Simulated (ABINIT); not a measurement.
## SnS2 (Berndtite-2T): G0W0 with ABINIT, start to end

How does a plane-wave GW calculation on SnS2 (Berndtite-2T) run from the first input to the gap?

Calculated with ABINIT 10.8.3; LDA and many-body steps on it, plane waves.

The database entry behind the starting cell differs from later determinations by our own check (c about 0.5 % short), so it need not match the best structure at ambient conditions.

**1. The starting structure**

The structure is trigonal, space group P-3m1 (No. 164). Conventional cell: a = 3.639 Å, b = 3.639 Å, c = 5.868 Å, α = 90.00°, β = 90.00°, γ = 120.00°. Nearest to Sn lie 6 S at 2.56 Å. S has 3 Sn at 2.56 Å nearest. Farther neighbours and most contacts between anions are not listed.

The cell and positions come from the Crystallography Open Database and are kept as given unless a step says otherwise.

**2. Ground state**

This step: ABINIT 10.8.3; DFT, LDA, plane waves, norm-conserving pseudopotentials.

The ground-state density comes first.

File run.abi:

```
acell 3*1.0 Angstrom
rprim 
  3.639000000016 -0.000000000004 0.000000000000
  -1.819500000005 3.151466444388 0.000000000000
  0.000000000000 0.000000000000 5.868000000000
ntypat 2
znucl 50 16
natom 3
typat 1 2 2
xred 
  0.000000000000 0.000000000000 0.000000000000
  0.333333333333 0.666666666667 0.250000000000
  0.666666666667 0.333333333333 0.750000000000
pp_dirpath "pseudos"
pseudos "Sn.upf, S.upf"
ecut 38
ngkpt 6 6 4
nshiftk 1
shiftk 0 0 0
kptopt 1
chksymbreak 0
nband 22
occopt 1
tolvrs 1e-10
nstep 60
prtwf 0
indata_prefix "in"
outdata_prefix "out"
tmpdata_prefix "tmp"
```

Started as:

```sh
$ OMP_NUM_THREADS=1 mpirun -n 8 abinit run.abi > log
```

Numbers of over 12 decimals in the logs are rounded to 6 here.

The log of the run:

```text
.Version 10.8.3 of ABINIT. v10.8.2 released Aug 2026.

 Symmetries : space group P-3 m 1 (#164); Bravais hP (primitive hexag.)
================================================================================
 Values of the parameters that define the memory need of the present run
     intxc =       0    ionmov =       0      iscf =       7    lmnmax =       6
     lnmax =       6     mgfft =      64  mpssoang =       3    mqgrid =    3078
     natom =       3  nloc_mem =       1    nspden =       1   nspinor =       1
    nsppol =       1      nsym =      12    n1xccc =    2501    ntypat =       2
    occopt =       1   xclevel =       1
-    mband =          22        mffmem =           1         mkmem =           3
       mpw =        5137          nfft =      102400          nkpt =          24
================================================================================
  Rough estimation (10% accuracy) of disk space for files :
================================================================================

--------------------------------------------------------------------------------
------------- Echo of variables that govern the present computation ------------
--------------------------------------------------------------------------------
 -outvars: echo values of preprocessed input variables --------
            acell      1.8897261259E+00  1.8897261259E+00  1.8897261259E+00 Bohr

      chksymbreak           0
             ecut      3.80000000E+01 Hartree
-          fftalg         312

              ixc       -1012
              kpt      0.00000000E+00  0.00000000E+00  0.00000000E+00
                       1.66666667E-01  0.00000000E+00  0.00000000E+00
                       3.33333333E-01  0.00000000E+00  0.00000000E+00
                       5.00000000E-01  0.00000000E+00  0.00000000E+00
                       1.66666667E-01  1.66666667E-01  0.00000000E+00
                       3.33333333E-01  1.66666667E-01  0.00000000E+00
                       3.33333333E-01  3.33333333E-01  0.00000000E+00
                       0.00000000E+00  0.00000000E+00  2.50000000E-01
                       1.66666667E-01  0.00000000E+00  2.50000000E-01
   [... 13 further rows ...]
                       3.33333333E-01  1.66666667E-01  5.00000000E-01
                       3.33333333E-01  3.33333333E-01  5.00000000E-01
         kptrlatt        6    0    0      0    6    0      0    0    4
          kptrlen      4.12602802E+01
P           mkmem           3
            natom           3
            nband          22
            ngfft          40      40      64
             nkpt          24
            nstep          60
             nsym          12
           ntypat           2
              occ      2.000000  2.000000  2.000000  2.000000  2.000000  2.000000
                       2.000000  2.000000  2.000000  2.000000  2.000000  2.000000
                       2.000000  2.000000  2.000000  2.000000  2.000000  0.000000
                       0.000000  0.000000  0.000000  0.000000
            prtwf           0
            rprim      3.6390000000E+00 -4.0000000000E-12  0.0000000000E+00
[...]
spgroup         164

           tolvrs      1.00000000E-10

             xred      0.0000000000E+00  0.0000000000E+00  0.0000000000E+00
[...]
znucl       50.00000   16.00000

================================================================================

 chkinp: Checking input parameters for consistency.

================================================================================
== DATASET  1 ==================================================================
-   mpi_nproc: 8, omp_nthreads: 1 (-1 if OMP is not activated)

--- !DatasetInfo
iteration_state: {dtset: 1, }
dimensions: {natom: 3, nkpt: 24, mband: 22, nsppol: 1, nspinor: 1, nspden: 1, mpw: 5137, }
cutoff_energies: {ecut:  38.0, pawecutdg:  -1.0, }
electrons: {nelect:   3.40000000E+01, charge:   0.00000000E+00, occopt:   1.00000000E+00, tsmear:   1.00000000E-02, }

 Real(R)+Recip(G) space primitive vectors, cartesian coordinates (Bohr,Bohr^-1):
 R(1)=  6.8767134  0.0000000  0.0000000  G(1)=  0.1454183  0.0839573  0.0000000
 R(2)= -3.4383567  5.9554085  0.0000000  G(2)=  0.0000000  0.1679146  0.0000000
 R(3)=  0.0000000  0.0000000 11.0889129  G(3)=  0.0000000  0.0000000  0.0901802
 Unit cell volume ucvol=  4.5413131E+02 bohr^3
 Angles (23,13,12)=  9.00000000E+01  9.00000000E+01  1.20000000E+02 degrees

 getcut: wavevector=  0.0000  0.0000  0.0000  ngfft=  40  40  64
         ecut(hartree)=     38.000   => boxcut(ratio)=   2.07986

--- Pseudopotential description ------------------------------------------------
- Sn Generated using ONCVPSP code by D. R. Hamann
- 50.00000  22.00000  180309                  znucl, zion, pspdat
12 -1012 2 -1 1608                            pspcod,pspxc,lmax,lloc,mmax
     nproj     2     2     2
  pspatm : epsatm=   27.51067946
         --- l  ekb(1:nproj) -->
[...]
pspatm: atomic psp has been read  and splines computed

- S Generated using ONCVPSP code by D. R. Hamann
- 16.00000   6.00000  180309                  znucl, zion, pspdat
12 -1012 2 -1 1132                            pspcod,pspxc,lmax,lloc,mmax
     nproj     2     2     2
  pspatm : epsatm=    8.64647033
         --- l  ekb(1:nproj) -->
[...]
pspatm: atomic psp has been read  and splines computed

   1.52332308E+03                                ecore*ucvol(ha*bohr**3)
--------------------------------------------------------------------------------

_setup2: Arith. and geom. avg. npw (full set) are    5081.979    5081.955

================================================================================

--- !BeginCycle
iteration_state: {dtset: 1, }
solver: {iscf: 7, nstep: 60, nline: 4, wfoptalg: 0, }
tolerances: {tolvrs: 1.00E-10, }

     iter   Etot(hartree)      deltaE(h)  residm     vres2
 ETOT  1  -243.14732806437    -2.431E+02 3.495E-01 3.006E+02
 ETOT  2  -243.63675502134    -4.894E-01 1.898E-02 7.299E+01
 ETOT  3  -243.64473923721    -7.984E-03 8.019E-03 7.657E-01
 ETOT  4  -243.64479361274    -5.438E-05 3.335E-03 3.727E-02
 ETOT  5  -243.64479704691    -3.434E-06 3.188E-03 3.444E-03
 ETOT  6  -243.64479830187    -1.255E-06 5.236E-04 3.074E-05
 ETOT  7  -243.64479830453    -2.668E-09 7.961E-04 2.126E-05
 ETOT  8  -243.64479830615    -1.615E-09 9.090E-05 1.573E-07
 ETOT  9  -243.64479830613     1.626E-11 1.429E-04 1.189E-09
 ETOT 10  -243.64479830613    -1.791E-12 3.793E-05 8.581E-11

 At SCF step   10       vres2   =  8.58E-11 < tolvrs=  1.00E-10 =>converged.

 Cartesian components of stress tensor (hartree/bohr^3)
  sigma(1 1)=  2.06160701E-04  sigma(3 2)=  0.00000000E+00
  sigma(2 2)=  2.06160701E-04  sigma(3 1)=  0.00000000E+00
  sigma(3 3)=  2.13386692E-04  sigma(2 1)=  1.11799143E-15

--- !ResultsGS
iteration_state: {dtset: 1, }
comment   : Summary of ground state results
lattice_vectors:
- [  6.8767134,  -0.0000000,   0.0000000, ]
- [ -3.4383567,   5.9554085,   0.0000000, ]
- [  0.0000000,   0.0000000,  11.0889129, ]
lattice_lengths: [   6.87671,    6.87671,   11.08891, ]
lattice_angles: [ 90.000,  90.000, 120.000, ] # degrees, (23, 13, 12)
lattice_volume:   4.5413131E+02
convergence: {deltae: -1.791E-12, res2:  8.581E-11, residm:  3.793E-05, diffor: null, }
etotal    :  -2.43644798E+02
entropy   :   0.00000000E+00
fermie    :   1.71947072E-01
cartesian_stress_tensor: # hartree/bohr^3
- [  2.06160701E-04,   1.11799143E-15,   0.00000000E+00, ]
- [  1.11799143E-15,   2.06160701E-04,   0.00000000E+00, ]
- [  0.00000000E+00,   0.00000000E+00,   2.13386692E-04, ]
pressure_GPa:  -6.1363E+00
xred      :
- [  0.0000E+00,   0.0000E+00,   0.0000E+00, Sn]
- [  3.3333E-01,   6.6667E-01,   2.5000E-01,  S]
- [  6.6667E-01,   3.3333E-01,   7.5000E-01,  S]
cartesian_forces: # hartree/bohr
- [  8.15749799E-31,  -5.18070702E-30,  -0.00000000E+00, ]
- [  6.93387329E-30,   6.82911380E-30,   7.36435569E-05, ]
- [ -7.74962309E-30,  -1.64840678E-30,  -7.36435569E-05, ]
force_length_stats: {min:   5.24453744E-30, max:   7.36435569E-05, mean:   4.90957046E-05, }

 Integrated electronic density in atomic spheres:
 ------------------------------------------------
 Atom  Sphere_radius  Integrated_density
[...]
2        2.00000          3.85715620
    3        2.00000          3.85715620
================================================================================

 ----iterations are completed or convergence reached----

 Mean square residual over all n,k,spin=   18.391E-08; max=  37.926E-06
 reduced coordinates (array xred) for    3 atoms
       0.000000000000      0.000000000000      0.000000000000
       0.333333333333      0.666666666667      0.250000000000
       0.666666666667      0.333333333333      0.750000000000
 rms dE/dt=  3.8496E-04; max dE/dt=  8.1663E-04; dE/dt below (all hartree)
    1       0.000000000000      0.000000000000      0.000000000000
    2      -0.000000000000     -0.000000000000     -0.000816626989
    3       0.000000000000     -0.000000000000      0.000816626989

 cartesian coordinates (angstrom) at end:
    1      0.000000     0.000000     0.000000
    2      2e-12     2.100978     1.467000
    3      1.819500     1.050489     4.401000

 cartesian forces (hartree/bohr) at end:
    1      0.000000    -0.000000    -0.000000
    2      0.000000     0.000000     7.36436e-05
    3     -0.000000    -0.000000    -7.36436e-05
 frms,max,avg= 3.4715906E-05 7.3643557E-05   0.000E+00  0.000E+00  0.000E+00 h/b

 cartesian forces (eV/Angstrom) at end:
    1      0.000000    -0.000000    -0.000000
    2      0.000000     0.000000     0.0037869
    3     -0.000000    -0.000000    -0.0037869
 frms,max,avg= 1.7851636E-03 3.7869040E-03   0.000E+00  0.000E+00  0.000E+00 e/A
 length scales=  1.889726125908  1.889726125908  1.889726125908 bohr
              =  1.000000000000  1.000000000000  1.000000000000 angstroms
 prteigrs : about to open file out_EIG
 Fermi (or HOMO) energy (hartree) =   0.17195   Average Vxc (hartree)=  -0.37695
 Eigenvalues (hartree) for nkpt=  24  k points:
 kpt#   1, nband= 22, wtk=  0.00694, kpt=  0.0000  0.0000  0.0000 (reduced coord)
  -4.55288   -2.93252   -2.93252   -2.93227   -0.59677   -0.59677   -0.59483   -0.59384
  -0.59384   -0.33940   -0.26043   -0.04064    0.14707    0.14707    0.15794    0.15794
   0.17195    0.23508    0.29847    0.36542    0.36542    0.49470
 prteigrs : prtvol=0 or 1, do not print more k-points.

--- !EnergyTerms
iteration_state     : {dtset: 1, }
comment             : Components of total free energy in Hartree
kinetic             :  8.47731570640158E+01
hartree             :  1.00315748273630E+02
xc                  : -3.31594956438772E+01
Ewald energy        : -1.11605022302957E+02
psp_core            :  3.35436697286775E+00
local_psp           : -2.83735517091652E+02
non_local_psp       : -3.58803557816227E+00
total_energy        : -2.43644798306134E+02
total_energy_eV     : -6.62991271353236E+03
band_energy         : -3.28612212849181E+01

 Cartesian components of stress tensor (hartree/bohr^3)
  sigma(1 1)=  2.06160701E-04  sigma(3 2)=  0.00000000E+00
  sigma(2 2)=  2.06160701E-04  sigma(3 1)=  0.00000000E+00
  sigma(3 3)=  2.13386692E-04  sigma(2 1)=  1.11799143E-15

-Cartesian components of stress tensor (GPa)         [Pressure= -6.1363E+00 GPa]
- sigma(1 1)=  6.06545722E+00  sigma(3 2)=  0.00000000E+00
- sigma(2 2)=  6.06545722E+00  sigma(3 1)=  0.00000000E+00
- sigma(3 3)=  6.27805323E+00  sigma(2 1)=  3.28924436E-11

== END DATASET(S) ==============================================================
================================================================================

 -outvars: echo values of variables after computation  --------
           etotal     -2.4364479831E+02
            nband          22
             nkpt          24
          spgroup         164
 [... the other variables as echoed above ...]

 Calculation completed.
```

It took 12 s on 8 MPI ranks of Arm Neoverse V2, shared host; peak memory 0.66 GiB.

This step gave:

| Item | Value |
| --- | --- |
| total energy | -6629.9127 eV |
| gap | 1.276 eV |
| k of the valence top | 0, 0, 0 |
| k of the conduction bottom | 0.5, 0, 0.25 |
| least direct gap | 1.718 eV |
| pressure | -6.136 GPa |

The gap is indirect, with the least direct gap 0.44 eV higher.

The cutoff was set for levels, not for stress, so the pressure can be off by some GPa.

(Part 1 of 3 ends here.)

[Paths, hosts, dates, memory and timing lines, banners, echoed tables and standing remarks are left out of the program output.]

[Logs are printed without paths, hosts, clocks, repeated set-up lines and the standing remarks that a program may print on its own settings, such as how far it seeks lower states.]

[Runs of the session that timed out or met a known fault of the program may be left out.]

[Hosts, paths, dates, database ids (printed as entryN), source tags and the programs' standing remarks are cut or masked in the printed files.]

[G0W0 gaps are taken among the corrected bands and points alone; a level outside them can change the order at an edge.]

[Where the unnamed code stands beside ABINIT at settings called matched, ABINIT's density can come from a denser mesh and the files from another edition; pairs whose starting gaps differed by over 0.03 eV were left out, so agreement reads better than it is.]
